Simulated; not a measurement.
# Preparing AlH3 (R-3c) as a host crystal

Before any defect goes in: AlH3 (R-3c) at rest, and how it screens a charge.

Program: an electronic-structure code. Level of theory: plane-wave PAW DFT, PBEsol; relaxation of the host's cell and atoms, in the first sound run; inputs show where later runs differ. Results are calculated unless marked as measured.

**1. Set-up**

Symmetry: R-3c, No. 167, trigonal system. The conventional cell has a = 4.407 Å, b = 4.407 Å, c = 11.711 Å, α = 90.00°, β = 90.00°, γ = 120.00°. Al has 6 H at 1.71 Å nearest. H has 2 Al at 1.71 Å nearest. Farther neighbours are not listed.

**2. Host cell relaxation**

Cell and atoms are relaxed together, until forces and stress fall under their thresholds.

cell/input.yaml reads:

```yaml
crystal:
  lattice:
    - [2.2037024, 1.2723082, 3.9035311]
    - [-2.2037024, 1.2723082, 3.9035311]
    - [0.0, -2.5446163, 3.9035311]
  atoms:
    - { symbol: Al, position: [0.5, 0.5, 0.5] }
    - { symbol: Al, position: [0.0, 0.0, 0.0] }
    - { symbol: H, position: [0.38261977, 0.75, 0.11738023] }
    - { symbol: H, position: [0.75, 0.11738023, 0.38261977] }
    - { symbol: H, position: [0.88261977, 0.61738023, 0.25] }
    - { symbol: H, position: [0.25, 0.88261977, 0.61738023] }
    - { symbol: H, position: [0.61738023, 0.25, 0.88261977] }
    - { symbol: H, position: [0.11738023, 0.38261977, 0.75] }
basis:
  ecutwfc: 420
  xc_grid: 2
hamiltonian:
  xc: pbesol
kpoints:
  mp_grid: { grid: [8, 8, 8] }
scf:
  occupations: { method: fixed }
  max_iter: 100
relax:
  f_tol: 0.005
  max_steps: 60
  cell: {}
output:
  forces: true
  stress: true
checkpoint:
  write: "../cell.run"
  compress: false
  write_wavefunctions: false
  write_every: 100000
```

Command:

```console
> dft run input.yaml --threads 2 --pin off --max-ram 3768MiB --backend cpu --events-out ev --progress --plain --runs-dir out
```

Numbers of over 12 decimals in the logs are rounded to 6 here.

Log:

```text
[... repeated set-up lines and file paths are left out, and long positions are rounded to six places ...]
Engine: dft, x86_64-unknown-linux-gnu
Pseudopotentials: kind: paw
Pseudopotential: Al, paw, valence charge 3, recommended cutoff 420 eV (normal), Al.paw
Pseudopotential: H, paw, valence charge 1, recommended cutoff 420 eV (normal), H.paw
Functional definition: PBEsol
  exchange = pbesol_x
  correlation = pbesol_c
Crystal: 8 atoms, lattice volume = 65.668 Å³
Basis set: ecut = 420 eV, 1297 PW (Γ), exchange–correlation on 64×64×64 points (8 copies of the dense FFT grid, shifted against one another)
Bands: 14, of which v1, the nominal top of the filled ones, is band 6 counted from 1 (5 counted from 0)
Symmetry: 12 space group operations
Space group: R-3c (ITA 167), of the structure as read, at distance tolerance 4.0e-5 Å
k-points: 65 of 512
Non-local potential: Al, projectors of the file, l = 0: 2, l = 1: 2, l = 2: 1
Non-local potential: H, projectors of the file, l = 0: 2, l = 1: 1
PAW form: soft (Blöchl's): semilocal exchange-correlation on the pseudo side does not see the compensation charge
PAW frozen core: Al, regenerated for the run's functional, and the local potential with it (the file was generated under x = pbe(κ = 0.804, μ = 0.219515), c = pbe(β = 0.066725))
PAW one-centre angular grid: Al, 110 points (default); XC on 64 Gauss nodes
PAW one-centre angular grid: H, 110 points (default); XC on 64 Gauss nodes
Initial density: superposition of atomic densities (neutral atoms: chi_scale 0, normalization atom), corrected by the library's trained network
Initial wavefunctions: pseudopotential atomic-orbital guess
Functional: x = pbesol(κ = 0.804, μ = 0.123457), c = pbesol(β = 0.046)
SCF iter   1: F=—  HF=-1142.985616 eV  |F-HF|=—  |Δ(HF+E_count)|=         —  Δρ=8.02e-3  dr2=2.71e-2  ethr=1.77e-3  ⟨swp⟩=4.7  Hψ=4761  notcnv=0  defer=326
preconditioner: auto → none  [insulator: Δε(μ)=2.259 eV  Ē_g=11.294 eV  n_scr=14 (ndim 8)  ℏωp=15.9 eV  f_vac=0.000  ε∞_Penn≈3.0]
SCF iter   2: F=—  HF=-1142.978670 eV  |F-HF|=—  |Δ(HF+E_count)|=   6.95e-3  Δρ=2.89e-3  dr2=3.58e-3  ethr=2.26e-4  ⟨swp⟩=1.3  Hψ=1454  notcnv=0  defer=265
SCF iter   3: F=—  HF=-1142.977734 eV  |F-HF|=—  |Δ(HF+E_count)|=   9.36e-4  Δρ=1.20e-4  dr2=9.43e-6  ethr=2.98e-5  ⟨swp⟩=2.5  Hψ=1188  notcnv=0  defer=231
automatic band count: iteration 3 solves 13 bands in place of 14: the levels show a gap, and the empty bands left out lie too high to hold charge; the band table lists the bands solved (type scf.n_extra_bands for more)
SCF iter   4: F=—  HF=-1142.977752 eV  |F-HF|=—  |Δ(HF+E_count)|=   1.84e-5  Δρ=1.99e-5  dr2=1.05e-7  ethr=7.86e-8  ⟨swp⟩=2.0  Hψ=1152  notcnv=0  defer=83
iter 5 did not close the SCF: its close was put off for the readings that it lacked (scf_convergence_deferred on its scf_iter line)
SCF iter   5: F=-1142.977752 eV  HF=-1142.977752 eV  |F-HF|=1.89e-9  |Δ(HF+E_count)|=   5.41e-8  Δρ=1.81e-6  dr2=1.81e-9  ethr=8.78e-10  ⟨swp⟩=2.2  Hψ=1150  notcnv=0  defer=83
SCF iter   6: F=-1142.977752 eV  HF=-1142.977752 eV  |F-HF|=1.91e-11  |Δ(HF+E_count)|=   2.06e-9  Δρ=1.81e-7  dr2=1.38e-11  ethr=1.51e-11  ⟨swp⟩=1.0  Hψ=2262  notcnv=0
SCF 1 converged in 6 iterations: F = -1142.977752 eV  dr2 = 1.38e-11
  greatest PAW one-centre occupation: 0.395 electrons in one spin orbital (limit 2), on the Al atom at site 1 (counted from 0), in its partial waves of l = 0
relax step   1: F+E_penalty+E_count = -1142.97775210 eV  Δ(F+E_penalty+E_count) = +0.000e0 eV  max|allowed force component| = 1.237e-1 eV/Å  Δτ_max = 0.0000 Å  P = +1.488 GPa  Ω = 65.668 Å³  (6 SCF iters, dr2 threshold 1.00e-7 eV, accepted)
[... the SCF cycles and remarks between the steps are left out from here to the last step ...]
relax step   2: F+E_penalty+E_count = -1142.99743578 eV  Δ(F+E_penalty+E_count) = -1.968e-2 eV  max|allowed force component| = 5.752e-2 eV/Å  Δτ_max = 0.0385 Å  P = +0.435 GPa  Ω = 65.352 Å³  energy of the carried Pulay correction = +3.939e-4 eV  (5 SCF iters, dr2 threshold 8.00e-7 eV, accepted)
relax step   3: F+E_penalty+E_count = -1143.00642653 eV  Δ(F+E_penalty+E_count) = -8.991e-3 eV  max|allowed force component| = 1.597e-2 eV/Å  Δτ_max = 0.0620 Å  P = -0.107 GPa  Ω = 63.859 Å³  energy of the carried Pulay correction = +2.283e-3 eV  (5 SCF iters, dr2 threshold 8.00e-7 eV, accepted)
relax step   4: F+E_penalty+E_count = -1143.00660255 eV  Δ(F+E_penalty+E_count) = -1.760e-4 eV  max|allowed force component| = 1.243e-3 eV/Å  Δτ_max = 0.0144 Å  P = +0.011 GPa  Ω = 64.211 Å³  energy of the carried Pulay correction = +1.834e-3 eV  (5 SCF iters, dr2 threshold 1.48e-7 eV, accepted)
relax step   5: F+E_penalty+E_count = -1143.00664125 eV  Δ(F+E_penalty+E_count) = -3.870e-5 eV  max|allowed force component| = 3.527e-4 eV/Å  Δτ_max = 0.0011 Å  P = -0.006 GPa  Ω = 64.190 Å³  energy of the carried Pulay correction = +1.861e-3 eV  (4 SCF iters, dr2 threshold 7.26e-9 eV, accepted)
Initial wavefunctions: pseudopotential atomic-orbital guess (no wavefunctions were taken with the density)
iter 1 solved again at ethr=3.62e-8 eV; its pass at ethr=3.10e-3 eV (dr2=4.35e-6 eV) is discarded
SCF iter   1: F=—  HF=-1143.004969 eV  |F-HF|=—  |Δ(HF+E_count)|=         —  Δρ=8.27e-5  dr2=4.09e-7  ethr=3.62e-8  ⟨swp⟩=3.0  Hψ=6924  notcnv=0  defer=381
SCF iter   2: F=—  HF=-1143.004979 eV  |F-HF|=—  |Δ(HF+E_count)|=   9.97e-6  Δρ=4.16e-5  dr2=9.96e-8  ethr=3.41e-9  ⟨swp⟩=2.0  Hψ=1137  notcnv=0  defer=232
SCF iter   3: F=-1143.004980 eV  HF=-1143.004980 eV  |F-HF|=3.51e-10  |Δ(HF+E_count)|=   6.60e-7  Δρ=8.29e-7  dr2=6.33e-11  ethr=1.00e-12  ⟨swp⟩=3.0  Hψ=3091  notcnv=0
SCF 6 converged in 3 iterations: F = -1143.004980 eV  dr2 = 6.33e-11
relax step   6: F+E_penalty+E_count = -1143.00497950 eV  Δ(F+E_penalty+E_count) = +1.662e-3 eV  max|allowed force component| = 4.179e-4 eV/Å  Δτ_max = 0.0000 Å  P = -0.036 GPa  Ω = 64.190 Å³  stress off target by 3.68e-2 GPa  SCF on the basis re-selected at this cell (its energy is not comparable with the rows above)  (3 SCF iters)
basis re-selected at this cell: Δ(F+E_penalty+E_count) = +1.662e-3 eV, ΔP = -0.029 GPa vs the last step (what re-selecting the basis moved, of the pressure what is left beyond the Pulay correction that the steps carried, after the strain that the cell walked [...]
SCF converged after 3 iterations
Free energy (F): -1143.004980 eV
Harris-Foulkes:  -1143.004980 eV  (|F-HF|=3.51e-10)
Internal energy: -1143.004980 eV  (E = F + TS)
E sigma→0 (E₀):  -1143.004980 eV
Fermi energy:    1.488964 eV
--- Per-component energies (eV) ---
  E_band       = -20.571871
  E_kinetic    = 131.066037
  E_local      = -80.631785  (includes V_loc(G=0)·N_el)
  E_nonlocal   = 28.164176
  E_hartree    = 20.122417
  E_xc         = -132.575475
  E_vxc        = -128.500545  (∫ρ·V_xc dr)
  E_paw        = -912.320870  (= ΣΔE_a)
  E_vpaw       = -10.906855  (= ΣTr[D̂ρ^β])
  E_aug_tail   = -0.007711  (compensation charges beyond the density's cutoff)
  E_ewald      = -196.860046
  E_core_change = 0.038278  (= ΣΔE_core)
  E_smearing   = -0.000000  (= −TS)
  E_closure    = -0.000000  (closes the sum)
  Σ components = -1143.004980   (vs F -1143.004980, Δ=0.00e0)
--- Forces (eV/Å), atoms counted from 1 ---
  atom   1  Al     0.00000000    -0.00000000     0.00000000
  atom   2  Al     0.00000000     0.00000000     0.00000000
  atom   3  H      0.00020893     0.00036188    -0.00000000
  atom   4  H      0.00020893    -0.00036188     0.00000000
  atom   5  H      0.00041787     0.00000000    -0.00000000
  atom   6  H     -0.00020893     0.00036188    -0.00000000
  atom   7  H     -0.00020893    -0.00036188     0.00000000
  atom   8  H     -0.00041787    -0.00000000     0.00000000
  max |Σ_I F_I| component: 1.63e-19 eV/Å
--- Stress (GPa, compression-positive) ---
       -0.035161      -0.000000      -0.000000
       -0.000000      -0.035161      -0.000000
       -0.000000      -0.000000      -0.036787
  P = ⅓ Tr σ = -0.0357 GPa (-0.357 kbar)
--- Relaxed structure (5 steps of the walk, 5 accepted, 1 SCFs on fresh bases) ---
  F+E_penalty+E_count = -1143.00497950 eV   max|allowed force component| = 4.179e-4 eV/Å   (the final SCF, on the basis selected at the relaxed cell)
  cell:  # Å, volume = 64.1897 Å³
    - [2.172727, 1.254424, 3.925227]
    - [-2.172727, 1.254424, 3.925227]
    - [0, -2.508849, 3.925227]
  atoms:
    - { symbol: Al, position: [0.5, 0.5, 0.500000] }
    - { symbol: Al, position: [-2.6381710714174296e-19, 0, 2.20139717371996e-19] }
    - { symbol: H, position: [0.402412, 0.75, 0.097588] }
    - { symbol: H, position: [0.75, 0.097588, 0.402412] }
    - { symbol: H, position: [0.902412, 0.597588, 0.250000] }
    - { symbol: H, position: [0.250000, 0.902412, 0.597588] }
    - { symbol: H, position: [0.597588, 0.25, 0.902412] }
    - { symbol: H, position: [0.097588, 0.402412, 0.750000] }
```

Wall time 10 s (2 threads of Intel Xeon Platinum 8259CL at 2.50GHz (Skylake/Cascade Lake), shared host); peak memory 0.43 GiB.

Step by step:

```csv
step,energy less that of the first step (eV),largest force component (eV/Å),pressure (GPa),volume (Å³)
1,0.0000,0.1237,1.49,65.67
2,-0.0197,0.0575,0.44,65.35
3,-0.0287,0.0160,-0.11,63.86
4,-0.0289,0.0012,0.01,64.21
5,-0.0289,0.0004,-0.01,64.19
6*,-0.0272,0.0004,-0.04,64.19
```

Relaxation steps marked * repeat the geometry before them on a plane-wave basis chosen anew for their cell, so energy and pressure can jump there.

Forces are held to the 12 operations that the run works with; a distortion that breaks them can't arise in this run.

```
conventional cell, symmetrised  before   after  change
                         a (Å)   4.407   4.345  -1.4 %
                         b (Å)   4.407   4.345  -1.4 %
                         c (Å)  11.711  11.776  +0.6 %
              volume (Å³/atom)    8.21    8.02  -2.3 %
```

The atoms that moved most (Å, as changes of fractional coordinates times the final cell):

| atom | dx | dy | dz | length |
| --- | --- | --- | --- | --- |
| H8 | -0.086 | 0.000 | 0.000 | 0.086 |
| H7 | -0.043 | -0.074 | 0.000 | 0.086 |
| H4 | 0.043 | -0.074 | 0.000 | 0.086 |
| H3 | 0.043 | 0.074 | 0.000 | 0.086 |
| H6 | -0.043 | 0.074 | 0.000 | 0.086 |
| H5 | 0.086 | 0.000 | 0.000 | 0.086 |

Numbers from this step:

```yaml
pressure: -0.03570 GPa
```

The relaxation ends with a largest force component of 4.2e-4 eV/Å and a pressure of -0.04 GPa.

**3. Dielectric tensors of the host**

The response to a uniform electric field gives the electronic dielectric tensor.

This step: plane-wave PAW DFPT, PBEsol; dielectric tensors, Born charges and zone-centre modes of the host.

eps/input.yaml reads:

```yaml
crystal:
  lattice:
    - [2.1727266483, 1.254424332, 3.9252272538]
    - [-2.1727266483, 1.254424332, 3.9252272538]
    - [0.0, -2.5088486138, 3.9252272699]
  atoms:
    - { symbol: Al, position: [0.5, 0.5, 0.5] }
    - { symbol: Al, position: [0.0, 0.0, 0.0] }
    - { symbol: H, position: [0.4024119436, 0.75, 0.0975880564] }
    - { symbol: H, position: [0.75, 0.0975880564, 0.4024119436] }
    - { symbol: H, position: [0.9024119436, 0.5975880564, 0.25] }
    - { symbol: H, position: [0.25, 0.9024119436, 0.5975880564] }
    - { symbol: H, position: [0.5975880564, 0.25, 0.9024119436] }
    - { symbol: H, position: [0.0975880564, 0.4024119436, 0.75] }
basis:
  ecutwfc: 420
hamiltonian:
  xc: pbesol
kpoints:
  mp_grid: { grid: [7, 7, 7] }
scf:
  occupations: { method: fixed }
  max_iter: 100
phonons:
  method: dfpt
  dielectric: true
  rigid_motions: translations
```

Log:

```text
[...]
Crystal: 8 atoms, lattice volume = 64.190 Å³
Basis set: ecut = 420 eV, 1249 PW (Γ), exchange–correlation on 64×64×64 points (8 copies of the dense FFT grid, shifted against one another)
Bands: 14, of which v1, the nominal top of the filled ones, is band 6 counted from 1 (5 counted from 0)
[... 1 set-up line as in the run before ...]
k-points: 172 of 343 (irreducible under 1 space group operation, time reversal used)
[...]
SCF iter   1: F=—  HF=-1143.012584 eV  |F-HF|=—  |Δ(HF+E_count)|=         —  Δρ=8.16e-3  dr2=2.74e-2  ethr=1.77e-3  ⟨swp⟩=4.7  Hψ=12569  notcnv=0  defer=858
[...]
SCF iter   6: F=-1143.004965 eV  HF=-1143.004965 eV  |F-HF|=3.09e-11  |Δ(HF+E_count)|=   1.11e-9  Δρ=2.81e-7  dr2=3.09e-11  ethr=1.00e-12  ⟨swp⟩=9.3  Hψ=17391  notcnv=0
SCF 1 converged in 6 iterations: F = -1143.004965 eV  dr2 = 3.09e-11
[...]
NSCF: frozen V_eff on 13 k-points
DFPT response loops at Γ: preconditioner auto → none (the input reference at scf.mixing.eps_inf says where Resta's filter doesn't serve); β = 0.50; Broyden in place of MSR1
── the response to a field inside a basis, on 8×8×8 k-points: an SCF that follows is theirs, and a resumed run solves both again ──
Bands: 7, of which v1, the nominal top of the filled ones, is band 6 counted from 1 (5 counted from 0)
k-points: 60 of 512
[...]
Eigensolver: Dense (60 Hₖ)
SCF iter   1: F=—  HF=-1143.005448 eV  |F-HF|=—  |Δ(HF+E_count)|=         —  Δρ=2.75e-4  dr2=7.86e-6  ethr=1.00e-1
[...]
SCF iter   3: F=-1143.005460 eV  HF=-1143.005460 eV  |F-HF|=5.94e-9  |Δ(HF+E_count)|=   3.24e-6  Δρ=5.24e-6  dr2=5.57e-9  ethr=1.55e-8
SCF 1 converged in 3 iterations: F = -1143.005460 eV  dr2 = 5.57e-9
[...]
SCF converged after 6 iterations
Free energy (F): -1143.004965 eV
[...]
Internal energy: -1143.004965 eV  (E = F + TS)
E sigma→0 (E₀):  -1143.004965 eV
Fermi energy:    1.498557 eV
[...]
--- Band table (eV; the first three rows and the last of 172) ---
[...]
[... further k-points left out ...]
--- Phonons (Γ-DFPT): 4 representative perturbations + reference, on 172 of 343 k-points (Σ response iterations 12) ---
  k mesh reduced under 1 symmetry operation, with k and −k counted as one. Each operation leaves every solved perturbation unchanged. A smaller set is not considered because the run solves the response to a homogeneous field
  ASR residual: 1.275e-4 → 0.000e0 eV/Å²; symmetrization residual: 1.668e-4 eV/Å²
  ASR residual per site (eV/Å²): 4.63e-5 4.63e-5 1.16e-4 1.16e-4 1.28e-4 1.16e-4 1.16e-4 1.28e-4
  Γ frequencies (cm⁻¹): 0.00 0.00 0.00 287.94 287.94 356.93 524.61 544.25 544.25 591.11 591.11 836.66 846.15 895.69 895.69 987.63 1038.24 1038.24 1520.08 1520.08 1673.02 1713.07 1713.07 1936.39
  ε∞ (high-frequency dielectric tensor):
        4.965141     0.000000     0.000000
        0.000000     4.965141     0.000000
        0.000000     0.000000     5.172490
  ε⁰ (static dielectric tensor: ions relaxed, cell fixed):
       11.609470     0.000000     0.000000
        0.000000    11.609470     0.000000
        0.000000     0.000000    14.438813
  ε⁰ − ε∞ (ionic part):
        6.644329     0.000000     0.000000
        0.000000     6.644329     0.000000
        0.000000     0.000000     9.266323
  softest optical mode at Γ: 287.94 cm⁻¹; the repairs (sum rule, projections) moved no ω² at Γ by more than (33.39 cm⁻¹)²
  Born effective charges Z* (e; rows j = field, columns β = displacement):
    site 0:
         2.60670   -0.50795    0.00000
         0.50795    2.60670    0.00000
        -0.00000    0.00000    2.81205
    site 1:
         2.60670    0.50795   -0.00000
        -0.50795    2.60670    0.00000
         0.00000    0.00000    2.81205
    site 2:
        -0.98282    0.19732   -0.33501
         0.19732   -0.75498    0.19342
        -0.33017    0.19062   -0.93735
    site 3:
        -0.98282   -0.19732    0.33501
        -0.19732   -0.75498    0.19342
         0.33017    0.19062   -0.93735
    site 4:
        -0.64105    0.00000    0.00000
         0.00000   -1.09675   -0.38684
        -0.00000   -0.38124   -0.93735
    site 5:
        -0.98282   -0.19732    0.33501
        -0.19732   -0.75498    0.19342
         0.33017    0.19062   -0.93735
    site 6:
        -0.98282    0.19732   -0.33501
         0.19732   -0.75498    0.19342
        -0.33017    0.19062   -0.93735
    site 7:
        -0.64105    0.00000    0.00000
         0.00000   -1.09675   -0.38684
        -0.00000   -0.38124   -0.93735
  Z* charge neutrality: 1.287e-3 e pre-enforcement
  solved inside a basis spanned on kpoints, on 8×8×8 k-points, its susceptibility summed on 12×12×12: ε∞ is read to err by 1.5e-2, Z* by 9.9e-3 e (field_mesh: kpoints solves on kpoints); Z* is corrected for what the basis lacks
  optical modes at Γ without the LO–TO term, one row a degenerate level:
      ω (cm⁻¹)  modes    IR ((D/Å)²/amu)
        287.94      2            11.0314
        356.93      1             0.0000
        524.61      1            68.3133
        544.25      2             0.0000
        591.11      2            40.4697
        836.66      1             0.0000
        846.15      1             0.0000
        895.69      2            85.9730
        987.63      1             0.0000
       1038.24      2             0.0000
       1520.08      2             0.0000
       1673.02      1            85.8276
       1713.07      2           128.8153
       1936.39      1             0.0000
  optical modes at Γ + LO–TO along q̂ = [1.0000, 0.0000, 0.0000]:
      ω (cm⁻¹)  modes    IR ((D/Å)²/amu)
        287.94      1             5.5157
        316.92      1             1.2152
        356.93      1             0.0000
        524.61      1            68.3133
        544.25      2             0.0000
        591.11      1            20.2348
        650.91      1             5.5467
        836.66      1             0.0000
        846.15      1             0.0000
        895.69      1            42.9865
        987.63      1             0.0000
       1038.24      2             0.0000
       1042.28      1            37.5736
       1520.08      2             0.0000
       1673.02      1            85.8276
       1713.07      1            64.4077
       1857.35      1            88.8092
       1936.39      1             0.0000
  optical modes at Γ + LO–TO along q̂ = [0.0000, 1.0000, 0.0000]:
      ω (cm⁻¹)  modes    IR ((D/Å)²/amu)
        287.94      1             5.5157
        316.92      1             1.2152
        356.93      1             0.0000
        524.61      1            68.3133
        544.25      2             0.0000
        591.11      1            20.2348
        650.91      1             5.5467
        836.66      1             0.0000
        846.15      1             0.0000
        895.69      1            42.9865
        987.63      1             0.0000
       1038.24      2             0.0000
       1042.28      1            37.5736
       1520.08      2             0.0000
       1673.02      1            85.8276
       1713.07      1            64.4077
       1857.35      1            88.8092
       1936.39      1             0.0000
  optical modes at Γ + LO–TO along q̂ = [0.0000, 0.0000, 1.0000]:
      ω (cm⁻¹)  modes    IR ((D/Å)²/amu)
        287.94      2            11.0314
        356.93      1             0.0000
        544.25      2             0.0000
        591.11      2            40.4697
        790.74      1            42.0956
        836.66      1             0.0000
        846.15      1             0.0000
        895.69      2            85.9730
        987.63      1             0.0000
       1038.24      2             0.0000
       1520.08      2             0.0000
       1713.07      2           128.8153
       1854.49      1           112.0454
       1936.39      1             0.0000
```

Wall time 42 s (2 threads); peak memory 0.85 GiB; 82 s of CPU time.

Electronic dielectric tensor:

```
4.97 0.00 0.00
0.00 4.97 0.00
0.00 0.00 5.17
```

Static dielectric tensor:

```
11.61  0.00  0.00
 0.00 11.61  0.00
 0.00  0.00 14.44
```

The principal values of the electronic dielectric tensor are 4.97, 4.97 and 5.17. The principal values of the static dielectric tensor are 11.61, 11.61 and 14.44.

**4. Results**

```
primitive cell vectors, lengths                : 4.659, 4.659, 4.659 Å
electronic dielectric constant                 : principal values (4.97, 4.97, 5.17)
static dielectric constant                     : principal values (11.61, 11.61, 14.44)
gap on the k-mesh of the response run (PBEsol) : 2.38 eV
```

**Reading.** From the first step to the last the energy fell by 0.027 eV, across changes of basis, and the largest move was 0.09 Å (H8 and 5 other atoms alike). The k-mesh can miss the band edges, so this gap is an upper bound at this level. All at zero temperature.

[Logs are printed without paths, hosts, clocks, repeated set-up lines and the standing remarks that a program may print on its own settings, such as how far it seeks lower states.]

[Hosts, paths, dates, database ids (printed as entryN), source tags and the programs' standing remarks are cut or masked in the printed files.]

[Runs of the host that timed out are not shown.]

[For some hosts the program warned that the k-mesh of the response run may be too coarse for force constants and the static dielectric constant; such warnings are not always shown.]
